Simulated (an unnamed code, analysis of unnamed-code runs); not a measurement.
## A hop of O in TiO2 (I4_1/amd): barrier against cell size

How far must a hopping O in TiO2 (I4_1/amd) stand from its periodic copies before the barrier settles? The case: V_O hop (2.5 Å), charge +2; the series starts with a cell of 48 host atoms with 1 O taken out.

Program: the unnamed code. Level of theory: plane-wave PAW DFT, PBEsol; nudged elastic band between two relaxed defect structures at fixed charge in a uniform background. Results are calculated unless marked as measured.

**1. Starting point**

The cell holds 47 atoms: 16 Ti and 31 O. Its edges and angles: a = 7.538 Å, b = 7.538 Å, c = 9.558 Å, α = 90.0°, β = 90.0°, γ = 90.0°. It derives from TiO2 (space group I4_1/amd). Nearest the centre at fractional (0.375, 0.250, 0.375): O12 at 1.03 Å, Ti2 at 1.71 Å, Ti27 at 1.71 Å, O22 at 2.56 Å, O10 at 2.57 Å, O35 at 2.66 Å, O42 at 2.66 Å, O30 at 2.67 Å. The cell carries charge +2.

The cell's shortest repeat is 7.5 Å.

**2. The band in the smallest cell**

In each cell both ends are relaxed first and a climbing-image band joins them. Strain fields of neighbouring copies, and their charges if any, can act otherwise on the top of the path than on its ends, so the barrier may drift with size.

Input file qp2_c48k1s.neb/input.yaml:

```yaml
crystal:
  lattice:
    - [7.53758642, 0.0, 0.0]
    - [0.0, 7.53758642, 0.0]
    - [0.0, 0.0, 9.55830747]
  atoms:
    - { symbol: Ti, position: [-0.00019379, -0.00353112, -0.00064808] }
    - { symbol: Ti, position: [0.22997392, 0.24968117, 0.51201983] }
    - { symbol: Ti, position: [0.01443956, 0.24930812, 0.24523031] }
    - { symbol: Ti, position: [0.25092499, -0.00446984, 0.75204599] }
    - { symbol: O, position: [9.812e-05, 0.25049658, 0.46203145] }
    - { symbol: O, position: [0.24989314, -0.00254508, 0.95710877] }
    - { symbol: O, position: [-0.00376985, 0.00334397, 0.21253853] }
    - { symbol: O, position: [0.24744035, 0.24939625, 0.71090962] }
    - { symbol: O, position: [0.00875019, 0.24966545, 0.0479218] }
    - { symbol: O, position: [0.26931348, 0.0044251, 0.54108042] }
    - { symbol: O, position: [0.00048731, 0.00077437, 0.79279517] }
    - { symbol: O, position: [0.26663542, 0.24923973, 0.30923397] }
    - { symbol: Ti, position: [-0.00068546, 0.50332247, -0.00026764] }
    - { symbol: Ti, position: [0.2519081, 0.74943441, 0.49819318] }
    - { symbol: Ti, position: [-0.00178459, 0.7494877, 0.25375474] }
    - { symbol: Ti, position: [0.25040906, 0.50292065, 0.75229673] }
    - { symbol: O, position: [-0.00083794, 0.74990014, 0.46061124] }
    - { symbol: O, position: [0.24961965, 0.50300821, 0.95710538] }
    - { symbol: O, position: [-0.00334725, 0.49583455, 0.21214304] }
    - { symbol: O, position: [0.24191202, 0.74924333, 0.70429285] }
    - { symbol: O, position: [0.00020123, 0.74991118, 0.04603762] }
    - { symbol: O, position: [0.26994314, 0.49473788, 0.5407771] }
    - { symbol: O, position: [0.0002371, 0.49717322, 0.79273813] }
    - { symbol: O, position: [0.24830661, 0.7490579, 0.29246979] }
    - { symbol: Ti, position: [0.50065508, -0.00790486, -0.00467097] }
    - { symbol: Ti, position: [0.76813443, 0.24997284, 0.50786176] }
    - { symbol: Ti, position: [0.49872203, 0.24990963, 0.2246189] }
    - { symbol: Ti, position: [0.75111827, -0.00276562, 0.75109722] }
    - { symbol: O, position: [0.7518267, 0.00189697, 0.9575112] }
    - { symbol: O, position: [0.49563143, -0.0018743, 0.20287923] }
    - { symbol: O, position: [0.74923004, 0.24936146, 0.71018775] }
    - { symbol: O, position: [0.50192964, 0.24980913, 0.03371191] }
    - { symbol: O, position: [0.73236906, 0.00361308, 0.54165787] }
    - { symbol: O, position: [0.50042438, -0.00645102, 0.79138324] }
    - { symbol: O, position: [0.71925933, 0.24930218, 0.31479976] }
    - { symbol: Ti, position: [0.5002067, 0.50751258, -0.00473725] }
    - { symbol: Ti, position: [0.74637694, 0.75011046, 0.49954901] }
    - { symbol: Ti, position: [0.49920012, 0.74976229, 0.24972456] }
    - { symbol: Ti, position: [0.75081957, 0.50108581, 0.75106965] }
    - { symbol: O, position: [0.49914999, 0.75046429, 0.45521968] }
    - { symbol: O, position: [0.75171357, 0.49850637, 0.95770135] }
    - { symbol: O, position: [0.49539868, 0.5010535, 0.20313603] }
    - { symbol: O, position: [0.7575797, 0.74945417, 0.70517712] }
    - { symbol: O, position: [0.50450027, 0.74971948, 0.03889312] }
    - { symbol: O, position: [0.73142595, 0.49563226, 0.54196525] }
    - { symbol: O, position: [0.500206, 0.50437691, 0.79160016] }
    - { symbol: O, position: [0.74897801, 0.74874571, 0.29257693] }
total_charge: 2
basis:
  ecutwfc: 420
  xc_grid: 2
hamiltonian:
  xc: pbesol
kpoints:
  mp_grid: { grid: [1, 1, 1], shift: [0.25, 0.25, 0.25] }
scf:
  occupations: { method: fixed }
  max_iter: 100
output:
  forces: true
neb:
  images: 3
  f_tol: 0.04
  climbing: true
  initial_path: idpp
  max_iterations: 45
  order_check: false
  final_atoms:
    - { symbol: Ti, position: [-1.678e-05, -0.00259672, -0.0013556] }
    - { symbol: Ti, position: [0.24993899, 0.24940307, 0.52517978] }
    - { symbol: Ti, position: [-0.01872742, 0.24896684, 0.24045324] }
[... 1 atom line left out ...]
    - { symbol: O, position: [0.01945387, 0.24987812, 0.4396764] }
[... 2 atom lines left out ...]
    - { symbol: O, position: [0.25031937, 0.24940813, 0.71571087] }
[... 1 atom line left out ...]
    - { symbol: O, position: [0.2490253, -0.00175169, 0.54662508] }
[... 1 atom line left out ...]
    - { symbol: O, position: [0.47774101, 0.24994029, 0.43866687] }
[... 9 atom lines left out ...]
    - { symbol: O, position: [0.24885015, 0.50088356, 0.54671755] }
[... 3 atom lines left out ...]
    - { symbol: Ti, position: [0.75328225, 0.2501148, 0.50424986] }
    - { symbol: Ti, position: [0.51881907, 0.24902793, 0.24144639] }
[... 2 atom lines left out ...]
    - { symbol: O, position: [0.4812006, 0.00379055, 0.20908813] }
[... 4 atom lines left out ...]
    - { symbol: O, position: [0.75031789, 0.24834416, 0.2868715] }
[... 6 atom lines left out ...]
    - { symbol: O, position: [0.4818398, 0.49509425, 0.20865802] }
[... 4 atom lines left out ...]
    - { symbol: O, position: [0.75009306, 0.74922927, 0.28938372] }
```

On the command line:

```console
$ dft run input.yaml --threads 32 --pin off --max-ram 84787MiB --backend cuda --events-out ev --progress --plain --runs-dir out --max-vram 78GiB
```

Numbers of over 12 decimals in the logs are rounded to 6 here.

Output:

```text
[... repeated set-up lines and file paths are left out, and long positions are rounded to six places ...]
Warning: neb: disabling space-group detection — the band's intermediate images generally break the endpoint symmetry, so the full k-mesh is solved, and no spatial operation symmetrises the density, except that a semilocal band can use its path's symmetry [...]
Engine: dft, aarch64-unknown-linux-gnu
Pseudopotentials: kind: paw
Pseudopotential: Ti, paw, valence charge 12, recommended cutoff 420 eV (normal), Ti.paw
Pseudopotential: O, paw, valence charge 6, recommended cutoff 420 eV (normal), O.paw
Functional definition: PBEsol
  exchange = pbesol_x
  correlation = pbesol_c
parallel-image band execution: 3 concurrent image workers
NEB image 0
[...]
Crystal: 47 atoms, lattice volume = 543.057 Å³
Basis set: ecut = 420 eV, 10615 PW (Γ), exchange–correlation on 108×108×128 points (8 copies of the dense FFT grid, shifted against one another)
Bands: 235, of which v1, the nominal top of the filled ones, is band 188 counted from 1 (187 counted from 0)
Symmetry: 1 space group operations
k-points: 1
Non-local potential: Ti, projectors of the file, l = 0: 3, l = 1: 2, l = 2: 3, l = 3: 1
Non-local potential: O, projectors of the file, l = 0: 2, l = 1: 2, l = 2: 1
PAW form: soft (Blöchl's): semilocal exchange-correlation on the pseudo side does not see the compensation charge
PAW frozen core: Ti, regenerated for the run's functional, and the local potential with it (the file was generated under x = pbe(κ = 0.804, μ = 0.219515), c = pbe(β = 0.066725))
PAW frozen core: O, regenerated for the run's functional, and the local potential with it (the file was generated under x = pbe(κ = 0.804, μ = 0.219515), c = pbe(β = 0.066725))
PAW one-centre angular grid: Ti, 590 points (default); XC on 64 Gauss nodes
PAW one-centre angular grid: O, 110 points (default); XC on 64 Gauss nodes
Initial density: superposition of atomic densities (neutral atoms scaled as one to the charged cell's electrons: chi_scale 0, normalization atom), corrected by the library's trained network
Initial wavefunctions: pseudopotential atomic-orbital guess
[...]
Functional: x = pbesol(κ = 0.804, μ = 0.123457), c = pbesol(β = 0.046)
SCF iter   1: F=—  HF=-57054.081094 eV  |F-HF|=—  |Δ(HF+E_count)|=         —  Δρ=1.54e-2  dr2=1.48e0  ethr=1.77e-3  ⟨swp⟩=3.0  Hψ=717  notcnv=0  defer=42
preconditioner: auto → Resta (q_TF=auto, 2.566 Å⁻¹)  ε∞=8.0  [insulator: Δε(μ)=2.617 eV  Ē_g=9.490 eV  n_scr=138 (ndim 8)  ℏωp=25.1 eV  f_vac=0.108  ε∞_Penn≈8.0]
SCF iter   2: F=—  HF=-57053.893495 eV  |F-HF|=—  |Δ(HF+E_count)|=   1.88e-1  Δρ=8.55e-3  dr2=3.54e-1  ethr=3.93e-4  ⟨swp⟩=2.0  Hψ=349  notcnv=0  defer=42
[...]
SCF 5 converged in 13 iterations: F = -57053.360337 eV  dr2 = 1.55e-8
NEB iter   1: max|band force component| = 2.093e0 eV/Å  barrier→ = 0.8792 eV  barrier← = 0.8779 eV  Δτ_max = 0.0937 Å  (65 SCF iters)
NEB image 1
[...]
SCF 6 converged in 10 iterations: F = -57053.560038 eV  dr2 = 5.92e-8
[...]
SCF 8 converged in 10 iterations: F = -57053.619215 eV  dr2 = 5.04e-8
[...]
SCF 10 converged in 12 iterations: F = -57053.612650 eV  dr2 = 4.29e-8
[...]
SCF 26 converged in 8 iterations: F = -57053.803374 eV  dr2 = 3.24e-8
[...]
SCF 28 converged in 8 iterations: F = -57053.727075 eV  dr2 = 5.19e-8
[...]
SCF 30 converged in 7 iterations: F = -57053.727378 eV  dr2 = 9.45e-8
[...]
SCF 32 converged in 6 iterations: F = -57053.727498 eV  dr2 = 3.51e-8
[...]
SCF converged after 6 iterations
[...]
this run last wrote the band of iteration 11 to <dir>; this run last wrote the band within `neb.f_tol` of iteration 9 to <dir>
--- NEB band (5 images, 11 band iterations, 310 SCF iterations) ---
  forward barrier  = 0.119518 eV
  backward barrier = 0.118236 eV
  climbing image's point = of an order that was not read
  energies are F+E_penalty+E_count in eV, relative to image 0
  image     s (Å)  Δ vs image 0  max|band force component| (eV/Å)
      0    0.0000      0.000000                                 —
      1    0.6936      0.024536                          1.392e-2
  *   2    1.3873      0.119518                          1.019e-2
      3    1.9939      0.038810                          2.714e-2
      4    2.6005      0.001282                                 —
  climbing-image geometry (image 2):
  cell:  # Å, volume = 543.0572 Å³
    - [7.53758642, 0.0, 0.0]
    - [0.0, 7.53758642, 0.0]
    - [0.0, 0.0, 9.55830747]
  atoms:
    - { symbol: Ti, position: [0.000616, -0.005052, -0.001504] }
    - { symbol: Ti, position: [0.231335, 0.249449, 0.522844] }
    - { symbol: Ti, position: [-0.029240, 0.248523, 0.236487] }
    - { symbol: Ti, position: [0.250170, -0.006179, 0.754848] }
    - { symbol: O, position: [0.007093, 0.250504, 0.447023] }
    - { symbol: O, position: [0.247909, 0.000132, 0.960038] }
    - { symbol: O, position: [0.017602, 0.006220, 0.211205] }
    - { symbol: O, position: [0.254895, 0.249470, 0.719030] }
    - { symbol: O, position: [-0.020879, 0.249681, 0.040748] }
    - { symbol: O, position: [0.242723, -0.001765, 0.549530] }
    - { symbol: O, position: [0.000187, -0.006125, 0.793885] }
    - { symbol: O, position: [0.374851, 0.249652, 0.375017] }
    - { symbol: Ti, position: [0.000171, 0.505072, -0.001710] }
    - { symbol: Ti, position: [0.248947, 0.749488, 0.502684] }
    - { symbol: Ti, position: [0.005648, 0.747850, 0.254206] }
    - { symbol: Ti, position: [0.249845, 0.504224, 0.754729] }
[...]
- { symbol: Ti, position: [0.499837, 0.505264, -0.004724] }
    - { symbol: Ti, position: [0.744083, 0.751344, 0.495887] }
    - { symbol: Ti, position: [0.500732, 0.749606, 0.247451] }
    - { symbol: Ti, position: [0.749415, 0.504166, 0.751661] }
[...]
- { symbol: O, position: [0.492509, 0.749762, 0.038259] }
    - { symbol: O, position: [0.732161, 0.492914, 0.538936] }
    - { symbol: O, position: [0.502024, 0.499185, 0.790099] }
    - { symbol: O, position: [0.751359, 0.750182, 0.291039] }
```

Wall time 7.7 s (1 × NVIDIA GB200 with 32 threads of Arm Neoverse V2, shared host); peak memory 1.5 GiB; 30 s of CPU time.

Images along the path:

```csv
image,path (Å),energy (eV),"O12: x, y, z (Å)"
0,0.000,0.0000,"2.010, 1.879, 2.956"
1,0.694,0.0245,"2.358, 1.878, 3.173"
2,1.387,0.1195,"2.825, 1.882, 3.585"
3,1.994,0.0388,"3.238, 1.883, 3.948"
4,2.601,0.0013,"3.601, 1.884, 4.193"
```

**3. The series**

The other cells are run alike, on 1 × NVIDIA GB200 with 32 threads of Arm Neoverse V2, shared host.

```csv
host atoms,shortest repeat (Å),k-points,forward (eV),backward (eV),hop length (Å),iterations,time of the band,peak memory (GiB)
48,7.5,"one point at (¼, ¼, ¼)",0.119,0.118,2.02,11,8 s,1.5
72,8.4,"one point at (¼, ¼, ¼)",0.035,0.035,1.79,7,10 s,1.9
108,10.9,"one point at (¼, ¼, ¼)",0.024,0.024,1.22,6,13 s,2.4
```

Energies along each band (eV from the start):

```csv
host atoms,k-points,energies
48,"one point at (¼, ¼, ¼)","0.000, 0.025, 0.120, 0.039, 0.001"
72,"one point at (¼, ¼, ¼)","0.000, 0.016, 0.035, 0.016, 0.000"
108,"one point at (¼, ¼, ¼)","0.000, 0.012, 0.024, 0.012, 0.000"
```

**4. Outcome**

```
barrier, 48 atoms, one point at (¼, ¼, ¼)  : 0.119 eV
barrier, 72 atoms, one point at (¼, ¼, ¼)  : 0.035 eV
barrier, 108 atoms, one point at (¼, ¼, ¼) : 0.024 eV
```

**Reading.** The largest cell gives a barrier of 0.02 eV and the first set-up 0.12 eV; over the series the values spread by 0.10 eV. The last two differ by 0.011 eV, and the values run one way, so the series seems to settle. From 72 atoms on it stays within 0.05 eV of the last value, at 77 % of the last band's time. One k-point samples cells of unlike shape differently, so the spread mixes size with sampling. The hop length changes between cells, so the ends did not relax into the same structures everywhere. The time of one iteration grows about as the number of atoms to the power 1.3, on shared hosts. No image-charge correction is applied. The order of the top as a saddle was not checked for all atoms, so a bent path could be lower. Limits: one k-point off the zone centre stands for the whole zone.

[Logs are printed without paths, hosts, clocks, repeated set-up lines and the standing remarks that a program may print on its own settings, such as how far it seeks lower states.]

[Hosts, paths, dates, database ids (printed as entryN), source tags and the programs' standing remarks are cut or masked in the printed files.]
